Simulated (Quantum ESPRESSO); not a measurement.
# BN: band edges against volume

How do the gap and the masses of BN follow its volume? The cell was relaxed beforehand at this level; its volume lies 13.3 % over that of the starting entry.

Program: Quantum ESPRESSO 7.5. Level of theory: DFT PBEsol, scalar-relativistic, plane waves, GBRV ultrasoft pseudopotentials. Results are calculated unless marked as measured.

**1. The structure**

It takes space group Cm (No. 8, monoclinic). Conventional cell: a = 4.337 Å, b = 2.507 Å, c = 4.062 Å, α = 90.00°, β = 122.14°, γ = 90.00°. B has 3 N at 1.45 Å nearest. N has 3 B at 1.45 Å nearest. Farther neighbours and most contacts between anions are not listed.

**2. Ground state**

The ground state of the cell from which the strained cells are made.

scf.in reads:

```
&CONTROL
  calculation = 'scf'
  prefix      = 'x'
  outdir      = './tmp'
  pseudo_dir  = './pseudo'
  tprnfor     = .true.
  tstress     = .true.
/
&SYSTEM
  ibrav       = 0
  nat         = 2
  ntyp        = 2
  ecutwfc     = 45.0
  ecutrho     = 270.0
  occupations = 'fixed'
  nbnd        = 6
/
&ELECTRONS
  conv_thr         = 1.0d-12
  mixing_beta      = 0.7
  electron_maxstep = 100
/
ATOMIC_SPECIES
 B      10.8100  B.upf
 N      14.0070  N.upf
CELL_PARAMETERS angstrom
     2.504700795   -0.003132643   -0.002691664
    -1.247737667    2.171793789    0.002362537
    -0.631577247   -1.082014371    3.439248582
ATOMIC_POSITIONS crystal
 B      0.990817447   0.991210037  -0.006588145
 N      0.657333182   0.324675592   0.993393145
K_POINTS automatic
 8 8 8 0 0 0
```

Started as:

```sh
> OMP_NUM_THREADS=1 mpirun -n 4 pw.x -nk 4 -in scf.in > scf.out
```

What it wrote:

```text
Program PWSCF v.7.5

     This program is part of the open-source Quantum ESPRESSO suite
     for quantum simulation of materials; please cite
         "P. Giannozzi et al., J. Phys.:Condens. Matter 21 395502 (2009);
         "P. Giannozzi et al., J. Phys.:Condens. Matter 29 465901 (2017);
         "P. Giannozzi et al., J. Chem. Phys. 152 154105 (2020);
     in publications or presentations arising from this work. More details at

     G-vector sticks info
     --------------------
[...]
Total force =     0.000027     Total SCF correction =     0.000000

     Computing stress (Cartesian axis) and pressure

          total   stress  (Ry/bohr**3)                   (kbar)     P=        1.40
   0.00000010   0.00000005  -0.00000031            0.01        0.01       -0.05
   0.00000005   0.00000025   0.00000018            0.01        0.04        0.03
  -0.00000031   0.00000018   0.00002828           -0.05        0.03        4.16

     Writing all to output data dir ./tmp/x.save/ :
     XML data file, charge density, pseudopotentials, collected wavefunctions

   JOB DONE.
[key lines of the parts left out:]
!    total energy              =     -26.64374582 Ry
convergence has been achieved in  11 iterations
```

Wall time 5.1 s (4 MPI ranks of Arm Neoverse V2, shared host); peak memory 0.08 GiB.

A gap read on the k-mesh alone can miss the band edges.

This step gave:

```yaml
free_energy: -362.5066 eV
energy_per_atom: -181.2533 eV
volume_per_atom: 9.347 Å³
pressure: 0.1403 GPa
gap_on_the_ground_state_mesh: 3.622 eV
```

At this level the gap is 3.62 eV on the k-mesh of the self-consistent run, which can miss the band edges.

**3. Cell, V/V0 = 1**

The geometry is relaxed under the constraints or the target pressure that the input names.

The unstrained member of the series.

relax.in reads:

```
&CONTROL
  calculation   = 'vc-relax'
  prefix        = 'x'
  outdir        = './tmp'
  pseudo_dir    = './pseudo'
  tprnfor       = .true.
  tstress       = .true.
  forc_conv_thr = 1.5d-04
  etot_conv_thr = 1.0d-06
  nstep         = 40
/
&SYSTEM
  ibrav       = 0
  nat         = 2
  ntyp        = 2
  ecutwfc     = 45.0
  ecutrho     = 270.0
  occupations = 'smearing'
  smearing    = 'gaussian'
  degauss     = 0.001
/
&ELECTRONS
  conv_thr         = 1.0d-10
  mixing_beta      = 0.7
  electron_maxstep = 100
/
&IONS
/
&CELL
  press_conv_thr = 0.1
  cell_dofree    = 'shape'
/
ATOMIC_SPECIES
 B      10.8100  B.upf
 N      14.0070  N.upf
CELL_PARAMETERS angstrom
     2.504700795   -0.003132643   -0.002691664
    -1.247737667    2.171793789    0.002362537
    -0.631577247   -1.082014371    3.439248582
ATOMIC_POSITIONS crystal
 B      0.990817447   0.991210037  -0.006588145
 N      0.657333182   0.324675592   0.993393145
K_POINTS automatic
 8 8 8 0 0 0
```

Started as:

```sh
> OMP_NUM_THREADS=1 mpirun -n 4 pw.x -nk 4 -in relax.in > relax.out
```

What it wrote:

```text
[banner, memory and clock lines left out]
Program PWSCF v.7.5

     G-vector sticks info

     bravais-lattice index     =            0
     lattice parameter (alat)  =       4.7332  a.u.
     unit-cell volume          =     126.1540 (a.u.)^3
     number of atoms/cell      =            2
     number of atomic types    =            2
     number of electrons       =         8.00
     number of Kohn-Sham states=            8
[...]
atom    2 type  2   force =     0.00000387   -0.00001777    0.00000095

     Total force =     0.000026     Total SCF correction =     0.000000

     Computing stress (Cartesian axis) and pressure

          total   stress  (Ry/bohr**3)                   (kbar)     P=        4.06
[...]
0.00000003   0.00002783   0.00000020            0.00        4.09        0.03
  -0.00000035   0.00000020   0.00002749           -0.05        0.03        4.04

     XML data file, charge density, pseudopotentials, collected wavefunctions
[key lines of the parts left out:]
!    total energy              =     -26.64374711 Ry
the Fermi energy is     4.7426 ev
convergence has been achieved in  11 iterations
```

The job ended after 16 s (4 MPI ranks; peak memory 0.08 GiB).

Little changed from the start: no atom moved by 0.005 Å and no cell edge by 0.1 %.

The pressure is 0.41 GPa.

**4. Band edges, V/V0 = 1**

Central differences along 13 directions give the curvature at each extremum. Two step lengths are used, which the caption names.

bands.in reads:

```
&CONTROL
  verbosity = 'high'
  calculation   = 'bands'
  prefix        = 'x'
  outdir        = './tmp'
  pseudo_dir    = './pseudo'
/
&SYSTEM
  nbnd = 12
  ibrav       = 0
  nat         = 2
  ntyp        = 2
  ecutwfc     = 45.0
  ecutrho     = 270.0
  occupations = 'smearing'
  smearing    = 'gaussian'
  degauss     = 0.001
/
&ELECTRONS
  diago_full_acc = .true.
  diago_thr_init = 1.0d-9
  conv_thr         = 1.0d-10
  mixing_beta      = 0.7
  electron_maxstep = 100
/
ATOMIC_SPECIES
 B      10.8100  B.upf
 N      14.0070  N.upf
CELL_PARAMETERS angstrom
     2.503744554   -0.003140263   -0.002747744
    -1.247268960    2.170952452    0.002418445
    -0.631406379   -1.081547720    3.441902634
ATOMIC_POSITIONS crystal
 B      0.990814454   0.991207014  -0.006592862
 N      0.657336175   0.324678615   0.993397862
K_POINTS crystal
 212
  -0.500000000 -0.500000000 -0.500000000 1
  -0.484060667 -0.507940361 -0.504019658 1
  -0.500019992 -0.486179287 -0.506885347 1
  -0.500017493 -0.499984604 -0.478088167 1
  -0.488743326 -0.495841963 -0.507711003 1
  -0.488715054 -0.515387403 -0.497973652 1
  -0.488741559 -0.505603796 -0.487348322 1
  -0.488716820 -0.505625570 -0.518336333 1
      [... 204 more points cut here ...]
```

Started as:

```sh
> OMP_NUM_THREADS=1 mpirun -n 4 pw.x -nk 4 -in bands.in > bands.out
```

What it wrote:

```text
[banner, memory and clock lines left out]
Program PWSCF v.7.5

     Atomic positions and unit cell read from directory:
     ./tmp/x.save/
     Atomic positions from file used, from input discarded

     G-vector sticks info

     bravais-lattice index     =            0
     lattice parameter (alat)  =       4.7332  a.u.
     unit-cell volume          =     126.1540 (a.u.)^3
     number of atoms/cell      =            2
     number of atomic types    =            2
     number of electrons       =         8.00
     number of Kohn-Sham states=           12
[...]
23.9509  25.9346  28.9649  29.9725

          k =-0.5021-0.8486-0.7276 (   640 PWs)   bands (ev):

   -10.1423  -4.4932   0.1220   2.8603   8.0784  14.2034  18.7797  22.9125
    23.9450  25.9418  28.9732  29.9675

          k =-0.5021-0.8645-0.7117 (   639 PWs)   bands (ev):

   -10.1419  -4.5008   0.1326   2.8671   8.0771  14.1860  18.7815  22.8168
    24.0319  25.9589  28.9687  29.9079

     [... levels at further points cut ...]
          k = 0.3768 0.5991 0.3454 (   654 PWs)   bands (ev):

    -9.6961  -3.8037  -2.6412   4.4497   9.3919  16.6069  17.9140  18.3238
    21.4222  23.5837  26.7614  28.7186

     XML data file, pseudopotentials, collected wavefunctions
```

Run time: 4.2 s. Hardware: 4 MPI ranks; peak memory 0.08 GiB.

Principal masses from central differences at 0.008 and 0.03 1/Å; none where several bands meet, where no mass tensor could be fitted or where the gap at the point is too small for a parabola; 0.04 and 0.08 1/Å away from Γ, extrapolated to zero step, since the plane-wave count jumps with k; further search points (duplicates, points on the flank of a listed extremum, points without a mass tensor) are left out. Band extrema:

```tsv
band	point	k1	k2	k3	valleys in the zone	degeneracy	E - E_VBM (eV)	direct gap there (eV)	m1 (m_e)	m2 (m_e)	m3 (m_e)	DOS mass of one valley (m_e)	conductivity mass (m_e)	non-parabolicity (1/eV)
conduction	Y_2	0.5	-0.5	0.5	1	1	3.593	5.207	0.221	0.814	2.54	0.769	0.488	-
conduction	L_2	0	0.5	0.5	2	1	4.44	5.558	0.251	1.69	4.65	1.25	0.626	-
valence	(-0.64,0.36,0.14)	0.3571	0.3571	0.1429	2	1	0	4.933	0.658	0.737	2.58	1.08	0.919	-
```

The gap is 3.593 eV.

**5. Cell, V/V0 = 0.98**

The volume is imposed; shape and ions relax where symmetry leaves them free.

The cell differs from the one that the last finished run ended in (a 2.504 → 2.488 Å, b 2.504 → 2.488 Å, c 3.663 → 3.636 Å).

Edit relax.in of step 3 so:

```diff
@@ -36,5 +36,5 @@
 CELL_PARAMETERS angstrom
-     2.504700795   -0.003132643   -0.002691664
-    -1.247737667    2.171793789    0.002362537
-    -0.631577247   -1.082014371    3.439248582
+     2.487890216   -0.003111618   -0.002673599
+    -1.239363336    2.157217552    0.002346680
+    -0.627338346   -1.074752311    3.416165681
 ATOMIC_POSITIONS crystal
```

Started as:

```sh
> OMP_NUM_THREADS=1 mpirun -n 4 pw.x -nk 4 -in relax.in > relax.out
```

What it wrote:

```text
[banner, memory and clock lines left out]
Program PWSCF v.7.5

     G-vector sticks info

     bravais-lattice index     =            0
     lattice parameter (alat)  =       4.7014  a.u.
     unit-cell volume          =     123.6309 (a.u.)^3
     number of atoms/cell      =            2
     number of atomic types    =            2
     number of electrons       =         8.00
     number of Kohn-Sham states=            8
[...]
atom    2 type  2   force =     0.00003786   -0.00000717   -0.00000114

     Total force =     0.000055     Total SCF correction =     0.000000

     Computing stress (Cartesian axis) and pressure

          total   stress  (Ry/bohr**3)                   (kbar)     P=        7.48
[...]
0.00000042   0.00005047   0.00000026            0.06        7.42        0.04
  -0.00000042   0.00000026   0.00005169           -0.06        0.04        7.60

     XML data file, charge density, pseudopotentials, collected wavefunctions
[key lines of the parts left out:]
!    total energy              =     -26.64363665 Ry
the Fermi energy is     5.0483 ev
convergence has been achieved in  11 iterations
```

It took 19 s on 4 MPI ranks; peak memory 0.1 GiB.

Step by step:

```tsv
step	energy less that of the first step (eV)	largest force (eV/Å)	volume (Å³)
1	0.0000	0.0006	18.32
2	-0.0041	0.0011	18.32
3	-0.0047	0.0011	18.32
4	-0.0047	0.0010	18.32
5	-0.0047	0.0010	18.32
```

```tsv
cell as run	before	after	change
a (Å)	2.488	2.503	+0.6 %
b (Å)	2.488	2.503	+0.6 %
c (Å)	3.636	3.600	-1.0 %
α (°)	99.76	99.91	+0.2 %
β (°)	99.97	100.14	+0.2 %
volume (Å³/atom)	9.16	9.16	-0.0 %
```

Final coordinates:

```
B N
1.0
     2.50285   -0.00292   -0.00277
    -1.24663    2.17030    0.00245
    -0.63138   -1.08127    3.37512
B N
1 1
Direct
  0.99084 0.99120 0.99341
  0.65731 0.32469 0.99339
```

The pressure is 0.75 GPa.

The cell shrank by 0.0 % in volume.

**6. Band edges, V/V0 = 0.98**

bands.in reads:

```
&CONTROL
  verbosity = 'high'
  calculation   = 'bands'
  prefix        = 'x'
  outdir        = './tmp'
  pseudo_dir    = './pseudo'
/
&SYSTEM
  nbnd = 12
  ibrav       = 0
  nat         = 2
  ntyp        = 2
  ecutwfc     = 45.0
  ecutrho     = 270.0
  occupations = 'smearing'
  smearing    = 'gaussian'
  degauss     = 0.001
/
&ELECTRONS
  diago_full_acc = .true.
  diago_thr_init = 1.0d-9
  conv_thr         = 1.0d-10
  mixing_beta      = 0.7
  electron_maxstep = 100
/
ATOMIC_SPECIES
 B      10.8100  B.upf
 N      14.0070  N.upf
CELL_PARAMETERS angstrom
     2.502847417   -0.002920031   -0.002772960
    -1.246631891    2.170301001    0.002448888
    -0.631381151   -1.081273314    3.375117001
ATOMIC_POSITIONS crystal
 B      0.990835991   0.991196878  -0.006586946
 N      0.657314638   0.324688751   0.993391946
K_POINTS crystal
 106
   0.500000000  0.500000000  0.500000000 1
   0.515933622  0.492063695  0.495980503 1
   0.499981411  0.513816565  0.493116400 1
   0.499982347  0.500015590  0.521486662 1
   0.511253627  0.504157972  0.492290346 1
   0.511279917  0.484618398  0.502025226 1
   0.511254289  0.494399209  0.512351151 1
   0.511279255  0.494377161  0.481964422 1
      [... 98 more points cut here ...]
```

Started as:

```sh
> OMP_NUM_THREADS=1 mpirun -n 4 pw.x -nk 4 -in bands.in > bands.out
```

What it wrote:

```text
[banner, memory and clock lines left out]
Program PWSCF v.7.5

     Atomic positions and unit cell read from directory:
     ./tmp/x.save/
     Atomic positions from file used, from input discarded

     G-vector sticks info

     bravais-lattice index     =            0
     lattice parameter (alat)  =       4.7014  a.u.
     unit-cell volume          =     123.6309 (a.u.)^3
     number of atoms/cell      =            2
     number of atomic types    =            2
     number of electrons       =         8.00
     number of Kohn-Sham states=           12
[...]
24.6066  26.1484  29.7086  30.4043

          k = 0.4988 0.8747 0.7370 (   624 PWs)   bands (ev):

    -9.9261  -4.2730   0.3200   3.0042   8.2095  14.4023  19.1338  23.3415
    24.6011  26.1563  29.7163  30.4027

          k = 0.4988 0.8589 0.7529 (   622 PWs)   bands (ev):

    -9.9258  -4.2807   0.3307   3.0114   8.2084  14.3852  19.1356  23.2646
    24.6694  26.1722  29.7111  30.3298

     [... levels at further points cut ...]
          k =-0.3407-0.6368-0.3868 (   638 PWs)   bands (ev):

    -9.5383  -3.6930  -2.2649   4.6814   9.7292  16.6956  18.1097  18.5954
    21.2893  24.1185  27.3825  29.7313

     XML data file, pseudopotentials, collected wavefunctions
```

It took 2.5 s on 4 MPI ranks; peak memory 0.1 GiB.

Principal masses from central differences at 0.008 and 0.03 1/Å; none where several bands meet, where no mass tensor could be fitted or where the gap at the point is too small for a parabola; 0.04 and 0.08 1/Å away from Γ, extrapolated to zero step, since the plane-wave count jumps with k. Band extrema:

```tsv
band	point	k1	k2	k3	valleys in the zone	degeneracy	E - E_VBM (eV)	direct gap there (eV)	m1 (m_e)	m2 (m_e)	m3 (m_e)	DOS mass of one valley (m_e)	conductivity mass (m_e)	non-parabolicity (1/eV)
conduction	Y_2	0.5	0.5	0.5	1	1	3.49	5.194	0.218	0.787	2.46	0.75	0.479	-
valence	(-0.36,0.64,-0.14)	-0.36	-0.36	-0.14	2	1	0	4.973	0.659	0.757	2.28	1.04	0.915	-
```

The gap is 3.490 eV, -103 meV against the first member of the series.

**7. Cell, V/V0 = 1.02**

The cell differs from the one that the last finished run ended in (a 2.503 → 2.521 Å, b 2.503 → 2.521 Å, c 3.600 → 3.685 Å).

Edit relax.in of step 5 so:

```diff
@@ -36,5 +36,5 @@
 CELL_PARAMETERS angstrom
-     2.487890216   -0.003111618   -0.002673599
-    -1.239363336    2.157217552    0.002346680
-    -0.627338346   -1.074752311    3.416165681
+     2.521288700   -0.003153389   -0.002709490
+    -1.256001071    2.186176948    0.002378183
+    -0.635760000   -1.089180238    3.462025726
 ATOMIC_POSITIONS crystal
```

Started as:

```sh
> OMP_NUM_THREADS=1 mpirun -n 4 pw.x -nk 4 -in relax.in > relax.out
```

What it wrote:

```text
[banner, memory and clock lines left out]
Program PWSCF v.7.5

     G-vector sticks info

     bravais-lattice index     =            0
     lattice parameter (alat)  =       4.7646  a.u.
     unit-cell volume          =     128.6771 (a.u.)^3
     number of atoms/cell      =            2
     number of atomic types    =            2
     number of electrons       =         8.00
     number of Kohn-Sham states=            8
[...]
atom    2 type  2   force =    -0.00003744    0.00003767   -0.00000046

     Total force =     0.000075     Total SCF correction =     0.000000

     Computing stress (Cartesian axis) and pressure

          total   stress  (Ry/bohr**3)                   (kbar)     P=        1.61
[...]
-0.00000037   0.00001112   0.00000017           -0.05        1.64        0.02
  -0.00000029   0.00000017   0.00000981           -0.04        0.02        1.44

     XML data file, charge density, pseudopotentials, collected wavefunctions
[key lines of the parts left out:]
!    total energy              =     -26.64380523 Ry
the Fermi energy is     4.4453 ev
convergence has been achieved in  11 iterations
```

Elapsed: 19 s, on 4 MPI ranks; peak memory 0.1 GiB.

Step by step:

```tsv
step	energy less that of the first step (eV)	largest force (eV/Å)	volume (Å³)
1	0.0000	0.0008	19.07
2	-0.0047	0.0009	19.07
3	-0.0056	0.0014	19.07
4	-0.0056	0.0014	19.07
5	-0.0056	0.0014	19.07
```

```tsv
cell as run	before	after	change
a (Å)	2.521	2.504	-0.7 %
b (Å)	2.521	2.504	-0.7 %
c (Å)	3.685	3.726	+1.1 %
α (°)	99.76	99.58	-0.2 %
β (°)	99.97	99.79	-0.2 %
volume (Å³/atom)	9.53	9.53	-0.0 %
```

The relaxed structure:

```
B N
1.0
     2.50439   -0.00332   -0.00276
    -1.24775    2.17144    0.00243
    -0.63144   -1.08172    3.50919
B N
1 1
Cartesian
  1.2487 2.1562 -0.0235
  0.6139 -0.3718 3.4850
```

The pressure is 0.16 GPa.

The cell shrank by 0.0 % in volume.

**8. Band edges, V/V0 = 1.02**

bands.in reads:

```
&CONTROL
  verbosity = 'high'
  calculation   = 'bands'
  prefix        = 'x'
  outdir        = './tmp'
  pseudo_dir    = './pseudo'
/
&SYSTEM
  nbnd = 12
  ibrav       = 0
  nat         = 2
  ntyp        = 2
  ecutwfc     = 45.0
  ecutrho     = 270.0
  occupations = 'smearing'
  smearing    = 'gaussian'
  degauss     = 0.001
/
&ELECTRONS
  diago_full_acc = .true.
  diago_thr_init = 1.0d-9
  conv_thr         = 1.0d-10
  mixing_beta      = 0.7
  electron_maxstep = 100
/
ATOMIC_SPECIES
 B      10.8100  B.upf
 N      14.0070  N.upf
CELL_PARAMETERS angstrom
     2.504390485   -0.003321552   -0.002760326
    -1.247747315    2.171440629    0.002431324
    -0.631436356   -1.081721580    3.509188439
ATOMIC_POSITIONS crystal
 B      0.990800810   0.991225575  -0.006593760
 N      0.657349819   0.324660054   0.993398760
K_POINTS crystal
 106
   0.500000000  0.500000000  0.500000000 1
   0.515943445  0.492056594  0.495980151 1
   0.499978854  0.513823820  0.493113547 1
   0.499982427  0.500015478  0.522340187 1
   0.511258766  0.504158081  0.492288080 1
   0.511288670  0.484608247  0.502026996 1
   0.511261292  0.494394108  0.512954436 1
   0.511286144  0.494372219  0.481360640 1
      [... 98 more points cut here ...]
```

Started as:

```sh
> OMP_NUM_THREADS=1 mpirun -n 4 pw.x -nk 4 -in bands.in > bands.out
```

What it wrote:

```text
[banner, memory and clock lines left out]
Program PWSCF v.7.5

     Atomic positions and unit cell read from directory:
     ./tmp/x.save/
     Atomic positions from file used, from input discarded

     G-vector sticks info

     bravais-lattice index     =            0
     lattice parameter (alat)  =       4.7646  a.u.
     unit-cell volume          =     128.6771 (a.u.)^3
     number of atoms/cell      =            2
     number of atomic types    =            2
     number of electrons       =         8.00
     number of Kohn-Sham states=           12
[...]
23.3366  25.7330  28.2242  29.5668

          k = 0.5053 0.8862 0.7184 (   648 PWs)   bands (ev):

   -10.3494  -4.7042  -0.0694   2.7189   7.9518  14.0112  18.4465  22.4962
    23.3302  25.7394  28.2330  29.5578

          k = 0.5053 0.8701 0.7344 (   652 PWs)   bands (ev):

   -10.3489  -4.7117  -0.0589   2.7254   7.9504  13.9934  18.4482  22.3782
    23.4393  25.7577  28.2286  29.5110

     [... levels at further points cut ...]
          k =-0.3397-0.6357-0.3777 (   657 PWs)   bands (ev):

    -9.9048  -4.0224  -2.7708   4.2252   9.1949  16.3360  17.6299  18.0263
    20.9500  23.3737  26.4353  28.1921

     XML data file, pseudopotentials, collected wavefunctions
```

It took 2.5 s on 4 MPI ranks; peak memory 0.1 GiB; 9.6 s of CPU time.

Principal masses from central differences at 0.008 and 0.03 1/Å; none where several bands meet, where no mass tensor could be fitted or where the gap at the point is too small for a parabola; 0.04 and 0.08 1/Å away from Γ, extrapolated to zero step, since the plane-wave count jumps with k. Band extrema:

```tsv
band	point	k1	k2	k3	valleys in the zone	degeneracy	E - E_VBM (eV)	direct gap there (eV)	m1 (m_e)	m2 (m_e)	m3 (m_e)	DOS mass of one valley (m_e)	conductivity mass (m_e)	non-parabolicity (1/eV)
conduction	Y_2	0.5	0.5	0.5	1	1	3.689	5.222	0.224	0.845	2.63	0.792	0.497	-
valence	(-0.35,0.65,-0.15)	-0.3546	-0.3546	-0.1454	2	1	0	4.899	0.655	0.722	2.91	1.11	0.922	-
```

The gap is 3.689 eV, +96 meV against the first member of the series.

(Continued in part 2 of 4.)

[Launcher and loader lines and one remark on files are left out of these logs.]

[Logs are printed without paths, hosts, clocks, repeated set-up lines and the standing remarks that a program may print on its own settings, such as how far it seeks lower states.]

[Hosts, paths, dates, database ids (printed as entryN), source tags and the programs' standing remarks are cut or masked in the printed files.]
